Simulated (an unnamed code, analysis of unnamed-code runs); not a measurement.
# K2PdCl4 (P4/mmm), nudged elastic band: K_i by the interstitialcy path (q = +1), part 3 of 3

Wanted: path and barrier of a jump of K in K2PdCl4 (P4/mmm) at charge +1. The case: K_i by the interstitialcy path, in a cell of 42 host atoms with 1 K put in.

unnamed code; plane-wave PAW DFT, PBEsol; nudged elastic band between two relaxed defect structures at fixed charge in a uniform background.

So far, barrier forward (eV): step 4 (nudged elastic band, charge +1) 1.57.

### Step 5. Single point at the start point, PBEsol, denser k-mesh

Three single points on a mesh of more k-points (start, top, end) test the sampling. The start is shown; top and end are run alike.

This step: plane-wave PAW DFT, PBEsol; single point of a defect supercell on a structure of the PBEsol path.

The input, qp1.start.mesh/input.yaml:

```yaml
crystal:
  lattice:
    - [6.99361511, 6.99361511, 0.0]
    - [-6.99361511, 6.99361511, 0.0]
    - [0.0, 0.0, 12.26437629]
  atoms:
    - { symbol: K, position: [0.23114189, 0.73144119, 0.16656872] }
    - { symbol: K, position: [0.76867307, 0.26882085, 0.16668128] }
    - { symbol: K, position: [0.23123141, 0.26889844, 0.16667249] }
    - { symbol: K, position: [0.76852316, 0.73143994, 0.16654783] }
[... 2 atom lines left out ...]
    - { symbol: Cl, position: [-0.00017357, 0.76884049, -0.00070912] }
[... 1 atom line left out ...]
    - { symbol: Cl, position: [0.23266005, 6.792e-05, 0.00757644] }
[... 1 atom line left out ...]
    - { symbol: Cl, position: [0.26858856, 0.50012872, -0.00067943] }
[... 2 atom lines left out ...]
    - { symbol: Cl, position: [0.49996111, 0.73285062, 0.0074467] }
[... 6 atom lines left out ...]
    - { symbol: Cl, position: [-0.00018057, 0.76873101, 0.3337979] }
[... 1 atom line left out ...]
    - { symbol: Cl, position: [0.23262489, 5.7e-05, 0.32583236] }
[... 1 atom line left out ...]
    - { symbol: Cl, position: [0.26846998, 0.50018995, 0.33388765] }
[... 2 atom lines left out ...]
    - { symbol: Cl, position: [0.49981051, 0.73294372, 0.32572734] }
[... 14 atom lines left out ...]
    - { symbol: K, position: [0.49985929, 1.00021519, 0.16679443] }
total_charge: 1
basis:
  ecutwfc: 420
  xc_grid: 2
hamiltonian:
  xc: pbesol
kpoints:
  mp_grid: { grid: [2, 2, 2], shift: [0.5, 0.5, 0.5] }
scf:
  occupations: { method: fixed }
  max_iter: 120
output:
  forces: true
  eigenvalues: true
checkpoint:
  write: "../qp1.start.mesh.run"
  compress: false
  write_wavefunctions: false
  write_every: 100000
```

Command:

```console
$ dft run input.yaml --threads 4 --pin off --max-ram 7536MiB --backend cpu --events-out ev --progress --plain --runs-dir out
```

Numbers of over 12 decimals in the logs are rounded to 6 here.

The log of the run:

```text
[...]
Crystal: 43 atoms, lattice volume = 1199.717 Å³
Basis set: ecut = 420 eV, 23469 PW (Γ), exchange–correlation on 144×144×180 points (8 copies of the dense FFT grid, shifted against one another)
Bands: 239, of which v1, the nominal top of the filled ones, is band 196 counted from 1 (195 counted from 0)
Symmetry: 1 space group operations
[...]
k-points: 4 of 8 (time reversal used)
[...]
SCF iter   1: F=—  HF=-86672.221420 eV  |F-HF|=—  |Δ(HF+E_count)|=         —  Δρ=6.82e-3  dr2=1.09e0  ethr=1.77e-3  ⟨swp⟩=5.0  Hψ=3069  notcnv=0  defer=154
[...]
SCF iter   3: F=—  HF=-86672.011997 eV  |F-HF|=—  |Δ(HF+E_count)|=   3.30e-2  Δρ=1.01e-3  dr2=2.29e-2  ethr=5.05e-5  ⟨swp⟩=2.0  Hψ=1512  notcnv=0  defer=116
[...]
Internal energy: -86672.010587 eV  (E = F + TS)
E sigma→0 (E₀):  -86672.010587 eV
Fermi energy:    3.110210 eV
[...]
--- Forces (eV/Å), atoms counted from 1 ---
  atom   1  K      0.00033047     0.00151804    -0.00010025
  atom   2  K     -0.00064471    -0.00209975     0.00005764
  atom   3  K      0.00172834    -0.00041784     0.00011729
  atom   4  K     -0.00142689    -0.00004509     0.00031573
  [... 4 atoms left out ...]
  atom   9  Cl     0.01019824     0.01068034    -0.00039990
  [... 1 atom left out ...]
  atom  11  Cl    -0.01839698    -0.01839390     0.00051091
  [... 2 atoms left out ...]
  atom  14  Cl    -0.01102618     0.00983065     0.00010011
  [... 8 atoms left out ...]
  atom  23  Cl     0.01069585     0.01027005    -0.00053434
  [... 1 atom left out ...]
  atom  25  Cl    -0.01825327    -0.01849840     0.00054541
  [... 2 atoms left out ...]
  atom  28  Cl    -0.00994353     0.00998919    -0.00011468
  [... 14 atoms left out ...]
  atom  43  K      0.00062466    -0.00051647    -0.00108998
  max |Σ_I F_I| component: 5.16e-6 eV/Å
--- Band table (eV) ---
[...]
[... further k-points left out ...]
[key lines of the parts left out:]
SCF converged after 9 iterations
Free energy (F): -86672.010587 eV
```

The job ended after 33 s (4 threads of Intel Xeon Platinum 8259CL at 2.50GHz (Skylake/Cascade Lake), shared host; peak memory 4.8 GiB).

Read from the output:

| Property | Result |
| --- | --- |
| free energy | -86672.0106 eV |

### Step 6. Barrier from single points, PBEsol, denser k-mesh

Analysis of the runs above: barrier from PBEsol single points on the PBEsol path.

It gives:

| Property | Result |
| --- | --- |
| barrier forward | 1.614 eV |
| barrier backward | 0.06104 eV |
| end less start | 1.553 eV |

This gives 1.614 eV against the band's 1.573 eV (backward 0.061 against 0.045 eV), so the sampling was enough for this path.

### Step 7. Band with another choice: the other initial path

Another first guess tests whether the band finds the same path.

This step: plane-wave PAW DFT, PBEsol; nudged elastic band between two relaxed defect structures at fixed charge in a uniform background.

The input, qp1.try0/input.yaml:

```yaml
crystal:
  lattice:
    - [6.99361511, 6.99361511, 0.0]
    - [-6.99361511, 6.99361511, 0.0]
    - [0.0, 0.0, 12.26437629]
  atoms:
    - { symbol: K, position: [0.23114189, 0.73144119, 0.16656872] }
    - { symbol: K, position: [0.76867307, 0.26882085, 0.16668128] }
    - { symbol: K, position: [0.23123141, 0.26889844, 0.16667249] }
    - { symbol: K, position: [0.76852316, 0.73143994, 0.16654783] }
    - { symbol: Pd, position: [-0.0001063, 0.0001487, 0.00621209] }
    - { symbol: Pd, position: [0.49990324, 0.50008366, 0.00619866] }
    - { symbol: Cl, position: [-0.00017357, 0.76884049, -0.00070912] }
    - { symbol: Cl, position: [0.49985822, 0.26731204, 0.00757206] }
    - { symbol: Cl, position: [0.23266005, 6.792e-05, 0.00757644] }
    - { symbol: Cl, position: [0.73122211, 0.50005011, -0.00058912] }
    - { symbol: Cl, position: [0.26858856, 0.50012872, -0.00067943] }
    - { symbol: Cl, position: [0.76712252, 0.0001938, 0.00747283] }
    - { symbol: Cl, position: [-1.978e-05, 0.23147257, -0.00051683] }
    - { symbol: Cl, position: [0.49996111, 0.73285062, 0.0074467] }
    - { symbol: K, position: [0.24985885, 0.75018203, 0.50277202] }
    - { symbol: K, position: [0.74989328, 0.25012567, 0.50283457] }
    - { symbol: K, position: [0.24989569, 0.25011908, 0.5028607] }
    - { symbol: K, position: [0.74985237, 0.75010275, 0.50273792] }
    - { symbol: Pd, position: [-0.00013421, 5.09e-05, 0.32705825] }
    - { symbol: Pd, position: [0.49978462, 0.50017674, 0.32708542] }
    - { symbol: Cl, position: [-0.00018057, 0.76873101, 0.3337979] }
    - { symbol: Cl, position: [0.49979653, 0.26740799, 0.32586519] }
    - { symbol: Cl, position: [0.23262489, 5.7e-05, 0.32583236] }
    - { symbol: Cl, position: [0.73110112, 0.50016404, 0.33387827] }
    - { symbol: Cl, position: [0.26846998, 0.50018995, 0.33388765] }
    - { symbol: Cl, position: [0.76709271, 0.00012153, 0.32570097] }
    - { symbol: Cl, position: [-6.087e-05, 0.23135894, 0.33394134] }
    - { symbol: Cl, position: [0.49981051, 0.73294372, 0.32572734] }
    - { symbol: K, position: [0.24988662, 0.75009712, 0.83040661] }
    - { symbol: K, position: [0.74991328, 0.2500286, 0.83052376] }
    - { symbol: K, position: [0.24997692, 0.25002899, 0.83051682] }
    - { symbol: K, position: [0.7498793, 0.75008207, 0.83034562] }
    - { symbol: Pd, position: [-8.293e-05, 0.0001342, 0.6666131] }
    - { symbol: Pd, position: [0.49988136, 0.50010699, 0.66660686] }
    - { symbol: Cl, position: [-4.301e-05, 0.768515, 0.66650619] }
    - { symbol: Cl, position: [0.49997559, 0.26840407, 0.66669243] }
    - { symbol: Cl, position: [0.23161984, 0.00017842, 0.66667585] }
    - { symbol: Cl, position: [0.7314993, 0.50015931, 0.66661579] }
    - { symbol: Cl, position: [0.26826334, 0.50004195, 0.66660932] }
    - { symbol: Cl, position: [0.76821143, 7.968e-05, 0.66654686] }
    - { symbol: Cl, position: [-0.00013515, 0.23175183, 0.66674067] }
    - { symbol: Cl, position: [0.49981317, 0.73181295, 0.66652248] }
    - { symbol: K, position: [0.49985929, 1.00021519, 0.16679443] }
total_charge: 1
basis:
  ecutwfc: 420
  xc_grid: 2
hamiltonian:
  xc: pbesol
kpoints:
  mp_grid: { grid: [1, 1, 1] }
scf:
  occupations: { method: fixed }
  max_iter: 120
output:
  forces: true
neb:
  images: 5
  f_tol: 0.05
  climbing: true
  initial_path: linear
  max_iterations: 30
  order_check: false
  final_atoms:
    - { symbol: K, position: [0.35943977, 0.35786259, 0.16651161] }
    - { symbol: K, position: [0.75143959, 0.25107034, 0.16661125] }
    - { symbol: K, position: [0.14372362, 0.14456967, 0.16647827] }
    - { symbol: K, position: [0.75084004, 0.7512314, 0.16662536] }
[... 2 atom lines left out ...]
    - { symbol: Cl, position: [-0.00139313, 0.76568554, -0.00288381] }
[... 1 atom line left out ...]
    - { symbol: Cl, position: [0.2289595, -0.00712066, -0.02291995] }
[... 1 atom line left out ...]
    - { symbol: Cl, position: [0.27325075, 0.50841663, -0.02306744] }
[... 2 atom lines left out ...]
    - { symbol: Cl, position: [0.50324569, 0.73618676, -0.00295355] }
[... 6 atom lines left out ...]
    - { symbol: Cl, position: [-0.00137663, 0.76570635, 0.336169] }
[... 1 atom line left out ...]
    - { symbol: Cl, position: [0.2289732, -0.00709093, 0.35615292] }
[... 1 atom line left out ...]
    - { symbol: Cl, position: [0.27328709, 0.50847145, 0.35638568] }
[... 2 atom lines left out ...]
    - { symbol: Cl, position: [0.50326461, 0.73623476, 0.33623609] }
[... 14 atom lines left out ...]
    - { symbol: K, position: [0.25083036, 0.75092196, 0.16661005] }
```

The log of the run:

```text
[...]
parallel-image band execution: 2 concurrent image workers
NEB image 0
Crystal: 43 atoms, lattice volume = 1199.717 Å³
Basis set: ecut = 420 eV, 23469 PW (Γ), exchange–correlation on 144×144×180 points (8 copies of the dense FFT grid, shifted against one another)
Bands: 239, of which v1, the nominal top of the filled ones, is band 196 counted from 1 (195 counted from 0)
Symmetry: 1 space group operations
k-points: 1
[...]
SCF iter   1: F=—  HF=-86671.794616 eV  |F-HF|=—  |Δ(HF+E_count)|=         —  Δρ=6.36e-3  dr2=9.94e-1  ethr=1.77e-3  ⟨swp⟩=4.0  Hψ=726  notcnv=0  defer=38
[...]
SCF iter   9: F=-86671.608527 eV  HF=-86671.608527 eV  |F-HF|=2.58e-8  |Δ(HF+E_count)|=   7.19e-7  Δρ=1.66e-6  dr2=5.61e-8  ethr=2.55e-11  ⟨swp⟩=3.0  Hψ=890  notcnv=0
SCF 1 converged in 9 iterations: F = -86671.608527 eV  dr2 = 5.61e-8
[...]
NEB image 6
[...]
SCF 2 converged in 10 iterations: F = -86670.080202 eV  dr2 = 1.95e-8
[...]
NEB end point (image 0): max|allowed force component| = 1.830e-3 eV/Å (the criterion of neb.relax_end_points is 1.000e-2)
NEB end point (image 6): max|allowed force component| = 1.311e-2 eV/Å (the criterion of neb.relax_end_points is 1.000e-2)
NEB image 1
[...]
SCF 3 converged in 9 iterations: F = -86671.046723 eV  dr2 = 7.31e-8
NEB image 2
[...]
atoms:
    - { symbol: K, position: [0.328190, 0.593509, 0.166756] }
    - { symbol: K, position: [0.748834, 0.248204, 0.166635] }
    - { symbol: K, position: [0.240275, 0.242418, 0.166669] }
    - { symbol: K, position: [0.759119, 0.747466, 0.166666] }
    - { symbol: Pd, position: [0.002597, 0.005963, -0.008559] }
    - { symbol: Pd, position: [0.503387, 0.491734, -0.021812] }
    - { symbol: Cl, position: [0.014524, 0.773439, -0.001285] }
    - { symbol: Cl, position: [0.508759, 0.261924, -0.008525] }
    - { symbol: Cl, position: [0.233771, 0.021182, -0.025376] }
    - { symbol: Cl, position: [0.732359, 0.502298, -0.001462] }
    - { symbol: Cl, position: [0.270894, 0.479070, -0.037642] }
    - { symbol: Cl, position: [0.772514, -0.005811, 0.003304] }
    - { symbol: Cl, position: [-0.006091, 0.236574, -0.002514] }
    - { symbol: Cl, position: [0.492327, 0.725338, -0.009444] }
    - { symbol: K, position: [0.250006, 0.748834, 0.509070] }
    - { symbol: K, position: [0.754543, 0.248414, 0.503913] }
    - { symbol: K, position: [0.254115, 0.245238, 0.519050] }
    - { symbol: K, position: [0.752851, 0.750284, 0.502886] }
    - { symbol: Pd, position: [0.002540, 0.005985, 0.341830] }
    - { symbol: Pd, position: [0.503482, 0.491683, 0.355114] }
[...]
- { symbol: K, position: [0.250012, 0.748845, 0.824125] }
    - { symbol: K, position: [0.754535, 0.248429, 0.829336] }
    - { symbol: K, position: [0.254111, 0.245166, 0.814087] }
    - { symbol: K, position: [0.752873, 0.750272, 0.830339] }
    - { symbol: Pd, position: [-0.000327, -0.003800, 0.666626] }
    - { symbol: Pd, position: [0.505747, 0.500502, 0.666628] }
[...]
- { symbol: Cl, position: [0.273870, 0.500833, 0.666647] }
    - { symbol: Cl, position: [0.768420, -0.001807, 0.666633] }
    - { symbol: Cl, position: [3.4836606879640186e-5, 0.227901, 0.666624] }
    - { symbol: Cl, position: [0.504741, 0.732025, 0.666634] }
    - { symbol: K, position: [0.220349, 0.865351, 0.166761] }
[key lines of the parts left out:]
SCF converged after 7 iterations
Free energy (F): -86670.029943 eV
Fermi energy:    3.119815 eV
```

It took 9.3 min on 4 threads; peak memory 2.5 GiB.

The change under test: the other initial path; step limits can differ too, as the input shows.

Images along the path:

| image | path (Å) | energy (eV) | K1: x, y, z (Å) |
| --- | --- | --- | --- |
| 0 | 0.000 | 0.0000 | -3.499, 6.732, 2.043 |
| 1 | 1.389 | 0.4639 | -3.081, 6.203, 2.044 |
| 2 | 2.777 | 1.2676 | -2.616, 5.957, 2.046 |
| 3 | 4.173 | 1.5786 | -1.856, 6.446, 2.045 |
| 4 | 5.830 | 1.5636 | -1.039, 7.132, 2.045 |
| 5 | 7.487 | 1.5658 | -0.070, 6.137, 2.044 |
| 6 | 9.145 | 1.5283 | 0.011, 5.017, 2.042 |

This step gave:

| Property | Result |
| --- | --- |
| free energy | -86670.0299 eV |
| barrier forward | 1.579 eV |
| barrier backward | 0.05026 eV |
| end less start | 1.528 eV |
| hop length | 3.485 Å |

Track of the atom that was set to move:

| image | x (Å) | y (Å) | z (Å) | nearest neighbour | distance (Å) |
| --- | --- | --- | --- | --- | --- |
| 0 | -3.499 | 10.49 | 2.046 | Cl | 3.284 |
| 1 | -3.684 | 9.575 | 2.044 | Cl | 2.954 |
| 2 | -4.054 | 8.45 | 2.045 | Cl | 2.813 |
| 3 | -4.511 | 7.593 | 2.045 | Cl | 2.816 |
| 4 | -4.203 | 6.878 | 2.045 | Cl | 2.952 |
| 5 | -3.723 | 7.021 | 2.044 | Cl | 3.116 |
| 6 | -3.497 | 7.006 | 2.043 | Cl | 3.25 |

This gives 1.579 eV against the band's 1.573 eV, in 20 iterations against 19.

### Step 8. What came out

* barrier forward: 1.57 eV (in doubt, see below)
* barrier backward: 0.04 eV
* end less start: 1.53 eV
* hop length: 3.49 Å
* band iterations, as the log counts them: 19
* barrier from single points, PBEsol, denser k-mesh: 1.61 eV (in doubt, see below)

In words: The top of the band lies 1.57 eV above the start and 0.04 eV above the end. The path has 2 maxima, and only the highest was climbed; it lies 1.42 eV above the dip at image 3. In at least one step between neighbouring images a covalent bond changes partner or an atom goes far. The images sample such a step coarsely, so the top may lie higher. The ends differ by 1.53 eV, so they aren't like places or like states; the smaller barrier is only the way out of the higher one. At the top K1 stands 2.80 Å from its nearest Cl, 0.29 Å closer than at the start. The move is shared: K1 goes 3.91 Å and K43, whose hop length is listed, 3.49 Å. No image-charge correction is applied; it largely cancels along a path if the charge stays localised alike. What this leaves open: spin–orbit coupling, which can matter with heavy atoms, is left out.

[Logs are printed without paths, hosts, clocks, repeated set-up lines and the standing remarks that a program may print on its own settings, such as how far it seeks lower states.]

[Hosts, paths, dates, database ids (printed as entryN), source tags and the programs' standing remarks are cut or masked in the printed files.]
